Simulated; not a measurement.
**MoSeS (model structure): convergence and level of theory in optics**

Aim: to see which settings the spectrum of MoSeS (model structure) depends on, and what each costs. The cell was made here by substitution or stacking, whether or not such a phase is known.

Program: an electronic-structure code. Level of theory: DFT, PBE, plane-wave PAW, default files, scalar-relativistic, independent-particle optical response without local fields. Results are calculated unless marked as measured.

This is a report of a sequence of runs, with most program output left out.

## (1) The structure

The cell holds 3 atoms: 1 Mo, 1 Se and 1 S. Its edges and angles: a = 3.188 Å, b = 3.188 Å, c = 30.127 Å, α = 90.0°, β = 90.0°, γ = 120.0°. All W replaced by Mo in a single layer of WSeS. Vacuum lies along c. The height across the vacuum is the one that the program set for its solve, not the one typed.

## (2) Relaxation

Spectra hang on bond lengths, so the cell is first brought to its minimum.

This step: DFT, PBE, plane-wave PAW, default files, scalar-relativistic, relaxation.

Contents of input.yaml:

```yaml
crystal:
  lattice:
    - [3.18768302, 0.0, 0.0]
    - [-1.59384151, 2.76061448, 0.0]
    - [0.0, 0.0, 19.22355968]
  atoms:
    - { symbol: Mo, position: [0.0, 0.0, 0.49562623] }
    - { symbol: Se, position: [0.33333333, 0.66666667, 0.58228409] }
    - { symbol: S, position: [0.33333333, 0.66666667, 0.41771591] }
  periodic: [true, true, false]
kpoints:
  mp_grid: { grid: [10, 10, 1] }
scf:
  occupations: { method: fermi_dirac, width: 0.05 }
hamiltonian:
  xc: pbe
  pseudopotentials: { kind: paw }
output:
  forces: true
  stress: true
relax:
  f_tol: 0.02
  max_steps: 50
  cell: {}
```

Command:

```console
$ dft run input.yaml --threads 4 --pin off --max-ram 8192MiB --backend cpu --events-out ev --progress --plain --runs-dir out
```

Wall time 6.1 s (4 threads of Intel Xeon 6975P-C (Granite Rapids), shared host); peak memory 0.75 GiB.

With the open boundary the program solves in a cell lengthened to 30.1 Å along the normal; volumes below are of that cell.

Step by step:

```csv
step,energy less that of the first step (eV),largest force component (eV/Å),volume (Å³)
1,0.0000,1.0977,265.12
2,-0.0789,0.5905,275.26
3,-0.0908,0.0906,277.65
4,-0.0920,0.0057,275.68
5*,-0.0923,0.0056,275.68
```

Relaxation steps marked * repeat the geometry before them on a plane-wave basis chosen anew for their cell, so energy and pressure can jump there.

The run keeps the 6 symmetry operations that it works with, so distortions that break them were not tested.

```csv
cell as run,before,after,change
a (Å),3.188,3.251,+2.0 %
b (Å),3.188,3.251,+2.0 %
```

The atoms that moved most (Å, along periodic axes as changes of fractional coordinates times the final cell, across vacuum about the mean position):

```csv
atom,dx,dy,dz,length
Se2,0.000,0.000,0.036,0.036
S3,0.000,0.000,-0.033,0.033
```

Final coordinates:

```cif
data_structure
_symmetry_space_group_name_H-M 'P 1'
_symmetry_Int_Tables_number 1
_cell_length_a 3.2506
_cell_length_b 3.2506
_cell_length_c 30.1272
_cell_angle_alpha 90.000
_cell_angle_beta 90.000
_cell_angle_gamma 120.000
_cell_volume 275.68
loop_
_atom_site_label
_atom_site_type_symbol
_atom_site_fract_x
_atom_site_fract_y
_atom_site_fract_z
_atom_site_occupancy
Mo1 Mo 0.00000 0.00000 0.31616 1
Se2 Se 0.33333 0.66667 0.37272 1
S3 S 0.33333 0.66667 0.26545 1
```

The relaxation ends with a largest force component of 0.0056 eV/Å.

## (3) Spectrum

With the density converged, the vertical transitions are summed over the zone.

This step: DFT, PBE, plane-wave PAW, default files, scalar-relativistic, independent-particle optical response without local fields.

Contents of input.yaml:

```yaml
crystal:
  lattice:
    - [3.2505637902, 0.0, 0.0]
    - [-1.6252818951, 2.8150708189, 0.0]
    - [0.0, 0.0, 30.1271724593]
  atoms:
    - { symbol: Mo, position: [0.0, 0.0, 0.3161618416] }
    - { symbol: Se, position: [0.3333333333, 0.6666666667, 0.3727228367] }
    - { symbol: S, position: [0.3333333333, 0.6666666667, 0.2654451756] }
  periodic: [true, true, false]
kpoints:
  mp_grid: { grid: [9, 9, 1] }
scf:
  occupations: { method: fixed }
hamiltonian:
  xc: pbe
  pseudopotentials: { kind: paw }
output:
  optics:
    e_range: [0, 15]
    de: 0.05
    sigma: 0.05
    nscf_kmesh: { grid: [18, 18, 1] }
    bands: { spectra_wanted_up_to: 15 }
```

It took 26 s on 4 threads; peak memory 1.5 GiB; 1.7 min of CPU time.

This step gave:

| Quantity | Value |
| --- | --- |
| static polarisability along x | 7.964 Å |
| onset (0.5 % absorbance, or the direct gap if higher) | 1.568 eV |
| strongest absorbance peak | 2.913 eV |
| peak absorbance | 30.24 % |
| least direct gap on the mesh | 1.568 eV |
| bands summed | 67 |
| spectra valid up to | 21.50 eV |
| program's estimate of the k-sum error in Im epsilon | 0.16 % |
| electrons in the f-sum | 20.97 |

The absorbance of the free sheet, E ∥ x or y has structure finer than the step of the table below, so its rows give means over 0.5 eV, whole bins alone (the curve runs from 0 to 15 eV). Peaks (eV: height): 2.50: 21.1, 2.90: 30.0, 3.50: 19.5, 4.00: 19.7, 4.85: 18.1, 6.10: 17.4, 10.00: 17.4.

The absorbance of the free sheet, E ∥ x or y by photon energy; means over each step:

```csv
photon energy (eV),"absorbance of the free sheet, E ∥ x or y (%)"
1.0,0
1.5,1.73
2.0,5.33
2.5,16.3
3.0,19.1
3.5,16.7
4.0,17.0
4.5,13.7
5.0,15.1
5.5,13.7
6.0,14.9
6.5,10.2
7.0,7.26
7.5,6.14
8.0,4.78
8.5,7.67
9.0,8.56
9.5,10.6
10.0,15.6
10.5,15.4
11.0,14.2
11.5,12.4
12.0,10.5
12.5,10.7
13.0,10.4
13.5,8.29
14.0,8.57
14.5,7.46
```

## (4) Functional PBEsol

Another local or semilocal functional on the same cell shows how much of the result is the choice of functional.

This step: DFT, PBEsol, plane-wave PAW, default files, scalar-relativistic, independent-particle optical response without local fields.

Changes to input.yaml since step 3:

```diff
@@ -15,3 +15,3 @@
 hamiltonian:
-  xc: pbe
+  xc: pbesol
   pseudopotentials: { kind: paw }
```

Wall time 26 s (4 threads); peak memory 1.5 GiB.

Numbers from this step:

| Quantity | Value |
| --- | --- |
| static polarisability along x | 8.014 Å |
| onset (0.5 % absorbance, or the direct gap if higher) | 1.571 eV |
| strongest absorbance peak | 2.918 eV |
| peak absorbance | 30.28 % |
| least direct gap on the mesh | 1.571 eV |
| spectra valid up to | 21.55 eV |
| electrons in the f-sum | 21.00 |

The absorbance of the free sheet has structure finer than the step of the table below, so its rows give means over 0.5 eV, whole bins alone (the curve runs from 0 to 15 eV). Peaks (eV: height): base run 2.50: 21.1, 2.90: 30.0, 3.50: 19.5, 4.00: 19.7, 4.85: 18.1, 6.10: 17.4, 10.00: 17.4; functional PBEsol 2.50: 21.0, 2.90: 29.8, 3.50: 19.3, 4.00: 19.6, 4.85: 18.6, 6.10: 17.7, 10.00: 17.4.

The runs together. Absorbance of the free sheet against photon energy; means over each step:

```csv
photon energy (eV),base run (%),functional PBEsol (%)
1.0,0,0
1.5,1.73,1.70
2.0,5.33,5.29
2.5,16.3,16.2
3.0,19.1,19.7
3.5,16.7,16.8
4.0,17.0,17.1
4.5,13.7,13.8
5.0,15.1,15.0
5.5,13.7,13.7
6.0,14.9,15.0
6.5,10.2,10.6
7.0,7.26,7.09
7.5,6.14,6.35
8.0,4.78,5.04
8.5,7.67,8.33
9.0,8.56,8.84
9.5,10.6,11.0
10.0,15.6,15.6
10.5,15.4,15.5
11.0,14.2,14.0
11.5,12.4,12.0
12.0,10.5,10.3
12.5,10.7,10.4
13.0,10.4,10.3
13.5,8.29,8.03
14.0,8.57,8.33
14.5,7.46,7.33
```

The static polarisability goes from 7.96 to 8.01 Å, the least direct gap stays at 1.57 eV, the onset stays at 1.57 eV and the strongest peak hardly moves (2.913 to 2.918 eV), at about the same cost.

## (5) Functional r2SCAN

r2SCAN is a meta-GGA; through the kinetic-energy density it tends to open gaps somewhat over a GGA.

This step: DFT, r2SCAN, plane-wave PAW, default files, scalar-relativistic, independent-particle optical response without local fields.

Changes to input.yaml since step 4:

```diff
@@ -15,3 +15,3 @@
 hamiltonian:
-  xc: pbesol
+  xc: r2scan
   pseudopotentials: { kind: paw }
```

It took 52 s on 4 threads; peak memory 1.9 GiB.

Read-outs, printed or worked out from the files:

```
static polarisability along x                         : 7.307 Å
onset (0.5 % absorbance, or the direct gap if higher) : 1.664 eV
strongest absorbance peak                             : 3.089 eV
peak absorbance                                       : 25.52 %
least direct gap on the mesh                          : 1.664 eV
bands summed                                          : 66
spectra valid up to                                   : 21.85 eV
electrons in the f-sum                                : 21.86
```

The absorbance of the free sheet has structure finer than the step of the table below, so its rows give means over 0.5 eV, whole bins alone (the curve runs from 0 to 15 eV). Peaks (eV: height): base run 2.50: 21.1, 2.90: 30.0, 3.50: 19.5, 4.00: 19.7, 4.85: 18.1, 6.10: 17.4, 10.00: 17.4; functional r2SCAN 2.65: 22.0, 3.10: 25.4, 3.80: 19.4, 4.25: 20.3, 5.20: 18.3, 6.20: 17.4, 11.40: 17.0.

The runs together. Absorbance of the free sheet against photon energy; means over each step:

```csv
photon energy (eV),base run (%),functional r2SCAN (%)
1.0,0,0
1.5,1.73,0.838
2.0,5.33,4.99
2.5,16.3,13.8
3.0,19.1,19.1
3.5,16.7,13.6
4.0,17.0,17.1
4.5,13.7,15.9
5.0,15.1,14.6
5.5,13.7,13.3
6.0,14.9,15.0
6.5,10.2,12.5
7.0,7.26,8.93
7.5,6.14,7.69
8.0,4.78,5.60
8.5,7.67,3.91
9.0,8.56,6.37
9.5,10.6,8.61
10.0,15.6,9.90
10.5,15.4,14.2
11.0,14.2,15.7
11.5,12.4,15.9
12.0,10.5,13.9
12.5,10.7,11.9
13.0,10.4,10.6
13.5,8.29,10.9
14.0,8.57,10.3
14.5,7.46,8.15
```

The static polarisability goes from 7.96 to 7.31 Å, the least direct gap goes from 1.57 to 1.66 eV, the onset goes from 1.57 to 1.66 eV and the strongest peak goes from 2.91 to 3.09 eV, at 2.0 times the base run's time.

## (6) Another setting tried

In this try the input is made faulty on purpose, to show what that does.

This step: DFT, PBE, plane-wave PAW, default files, scalar-relativistic, independent-particle optical response without local fields.

Changes to input.yaml since step 5:

```diff
@@ -14,4 +14,5 @@
   occupations: { method: fixed }
+  max_iter: 60
 hamiltonian:
-  xc: r2scan
+  xc: pbe
   pseudopotentials: { kind: paw }
@@ -20,3 +21,3 @@
     e_range: [0, 15]
-    de: 0.05
+    de: 0.5
     sigma: 0.05
```

It took 26 s on 4 threads; peak memory 1.6 GiB; 1.7 min of CPU time.

The run finished. A setting was moved off its sound value on purpose, so it serves as a test and not as the result.

The fault put into the input: rows far coarser than the lines (output.optics.de = 0.5).

The cure is to go back to the base run's input.

The static polarisability stays at 7.96 Å, the least direct gap stays at 1.57 eV, the onset stays at 1.57 eV and the strongest peak goes from 2.91 to 2.89 eV, at about the same cost.

The absorbance of the free sheet has structure finer than the step of the table below, so its rows give means over 0.5 eV, whole bins alone (the curve runs from 0 to 15 eV). Peaks (eV: height): sound run 2.50: 21.1, 2.90: 30.0, 3.50: 19.5, 4.00: 19.7, 4.85: 18.1, 6.10: 17.4, 10.00: 17.4; this run 3.00: 22.1, 5.50: 16.5, 10.00: 17.4.

The runs together. Table of absorbance of the free sheet by photon energy; means over each step:

```csv
photon energy (eV),sound run (%),this run (%)
0.5,0,0
1.0,0,0.0158
1.5,1.73,0.727
2.0,5.33,6.45
2.5,16.3,19.2
3.0,19.1,21.7
3.5,16.7,19.8
4.0,17.0,18.8
4.5,13.7,13.8
5.0,15.1,15.3
5.5,13.7,16.1
6.0,14.9,13.8
6.5,10.2,10.4
7.0,7.26,8.97
7.5,6.14,6.39
8.0,4.78,5.68
8.5,7.67,7.48
9.0,8.56,8.68
9.5,10.6,11.2
10.0,15.6,16.2
10.5,15.4,15.2
11.0,14.2,14.4
11.5,12.4,11.9
12.0,10.5,10.7
12.5,10.7,10.9
13.0,10.4,10.5
13.5,8.29,8.34
14.0,8.57,7.84
14.5,7.46,8.01
```

## (7) Coarser mesh, 6×6×1

A change of the response mesh tests the sum over the zone.

Changes to input.yaml since step 6:

```diff
@@ -14,3 +14,2 @@
   occupations: { method: fixed }
-  max_iter: 60
 hamiltonian:
@@ -21,5 +20,5 @@
     e_range: [0, 15]
-    de: 0.5
+    de: 0.05
     sigma: 0.05
-    nscf_kmesh: { grid: [18, 18, 1] }
+    nscf_kmesh: { grid: [6, 6, 1] }
     bands: { spectra_wanted_up_to: 15 }
```

It took 8.1 s on 4 threads; peak memory 1.1 GiB; 29 s of CPU time.

This step gave:

```
static polarisability along x                         : 7.965 Å
onset (0.5 % absorbance, or the direct gap if higher) : 1.568 eV
strongest absorbance peak                             : 2.913 eV
peak absorbance                                       : 30.19 %
least direct gap on the mesh                          : 1.568 eV
bands summed                                          : 67
spectra valid up to                                   : 21.53 eV
program's estimate of the k-sum error in Im epsilon   : 0.31 %
electrons in the f-sum                                : 20.98
```

The absorbance of the free sheet has structure finer than the step of the table below, so its rows give means over 0.5 eV, whole bins alone (the curve runs from 0 to 15 eV). Peaks (eV: height): base run 2.50: 21.1, 2.90: 30.0, 3.50: 19.5, 4.00: 19.7, 4.85: 18.1, 6.10: 17.4, 10.00: 17.4; coarser mesh, 6×6×1 2.50: 21.1, 2.90: 29.9, 3.50: 19.5, 4.00: 19.6, 4.85: 18.1, 6.10: 17.4, 10.25: 17.3.

The runs together. Absorbance of the free sheet against photon energy; means over each step:

```csv
photon energy (eV),base run (%),"coarser mesh, 6×6×1 (%)"
1.0,0,0
1.5,1.73,1.73
2.0,5.33,5.33
2.5,16.3,16.3
3.0,19.1,19.2
3.5,16.7,16.7
4.0,17.0,17.0
4.5,13.7,13.7
5.0,15.1,15.1
5.5,13.7,13.7
6.0,14.9,14.9
6.5,10.2,10.2
7.0,7.26,7.26
7.5,6.14,6.14
8.0,4.78,4.79
8.5,7.67,7.66
9.0,8.56,8.56
9.5,10.6,10.5
10.0,15.6,15.6
10.5,15.4,15.4
11.0,14.2,14.2
11.5,12.4,12.4
12.0,10.5,10.5
12.5,10.7,10.7
13.0,10.4,10.4
13.5,8.29,8.30
14.0,8.57,8.56
14.5,7.46,7.46
```

The static polarisability hardly moves (7.964 to 7.965 Å), the least direct gap stays at 1.57 eV, the onset stays at 1.57 eV and the strongest peak stays at 2.91 eV, in 31 % of the base run's time.

## (8) Uniaxial strain, x -2.0 %

How does the response follow a deformation of the cell?

Changes to input.yaml since step 7:

```diff
@@ -2,4 +2,4 @@
   lattice:
-    - [3.2505637902, 0.0, 0.0]
-    - [-1.6252818951, 2.8150708189, 0.0]
+    - [3.1855525144, 0.0, 0.0]
+    - [-1.5927762572, 2.8150708189, 0.0]
     - [0.0, 0.0, 30.1271724593]
@@ -11,3 +11,3 @@
 kpoints:
-  mp_grid: { grid: [9, 9, 1] }
+  mp_grid: { grid: [10, 10, 1] }
 scf:
@@ -22,3 +22,3 @@
     sigma: 0.05
-    nscf_kmesh: { grid: [6, 6, 1] }
+    nscf_kmesh: { grid: [18, 18, 1] }
     bands: { spectra_wanted_up_to: 15 }
```

It took 53 s on 4 threads; peak memory 2.4 GiB.

This step gave:

* static polarisability along x: 7.775 Å
* onset (0.5 % absorbance, or the direct gap if higher): 1.660 eV
* strongest absorbance peak: 3.099 eV
* peak absorbance: 26.38 %
* least direct gap on the mesh: 1.660 eV
* bands summed: 66
* spectra valid up to: 21.29 eV
* program's estimate of the k-sum error in Im epsilon: 0.13 %
* electrons in the f-sum: 20.99

The atoms keep their fractional positions in the strained cell; they aren't relaxed.

The static polarisability goes from 7.96 to 7.78 Å, the least direct gap goes from 1.57 to 1.66 eV, the onset goes from 1.57 to 1.66 eV and the strongest peak goes from 2.91 to 3.10 eV, at 2.0 times the base run's time.

## (9) The ladder

Missteps, static runs and runs along another axis are left out of this table.

Times are for 4 threads of Intel Xeon 6975P-C (Granite Rapids), shared host. Results by setting:

```csv
no.,run,static polarisability along x (Å),strongest absorbance peak (eV),"onset (0.5 % absorbance, or the direct gap if higher) (eV)",time,memory (GiB)
1,spectrum,7.964,2.913,1.568,26 s,1.5
2,functional PBEsol,8.014,2.918,1.571,26 s,1.5
3,functional r2SCAN,7.307,3.089,1.664,52 s,1.9
4,"coarser mesh, 6×6×1",7.965,2.913,1.568,8.1 s,1.1
5,"uniaxial strain, x -2.0 %",7.775,3.099,1.660,53 s,2.4
```

## (10) Outcome

```yaml
static_polarisability_along_x: 7.96 Å
onset_0p5_absorbance_or_the_direct_gap_if_higher: 1.57 eV
strongest_absorbance_peak: 2.91 eV
peak_absorbance: 30.2 %
```

The static polarisability, missteps apart, moves most in “functional r2SCAN” (-8 %) and “uniaxial strain, x -2.0 %” (-2 %). It changes by under 1 % in “functional PBEsol” and “coarser mesh, 6×6×1”. Lines 0.05 eV wide carry a tail of absorption under the direct gap, past the threshold already at 1.51 eV. Across the runs of step 9 the static polarisability along x runs from 7.31 Å (functional r2SCAN) to 8.01 Å (functional PBEsol), while the wall time spans a factor of 6.5. Excitons and phonon-assisted transitions are missing, and so are local fields; PBE gaps are as a rule too small, which pulls the onset down and the polarisability up. In the base run ε includes the program's bounded estimate of what the bands above those summed add. In the base run the cell is 30.1 Å high, and the in-plane polarisability is (ε − 1) times that height over 4π; a run in another cell uses its own height.

[Logs are printed without paths, hosts, clocks, repeated set-up lines and the standing remarks that a program may print on its own settings, such as how far it seeks lower states.]

[Hosts, paths, dates, database ids (printed as entryN), source tags and the programs' standing remarks are cut or masked in the printed files.]
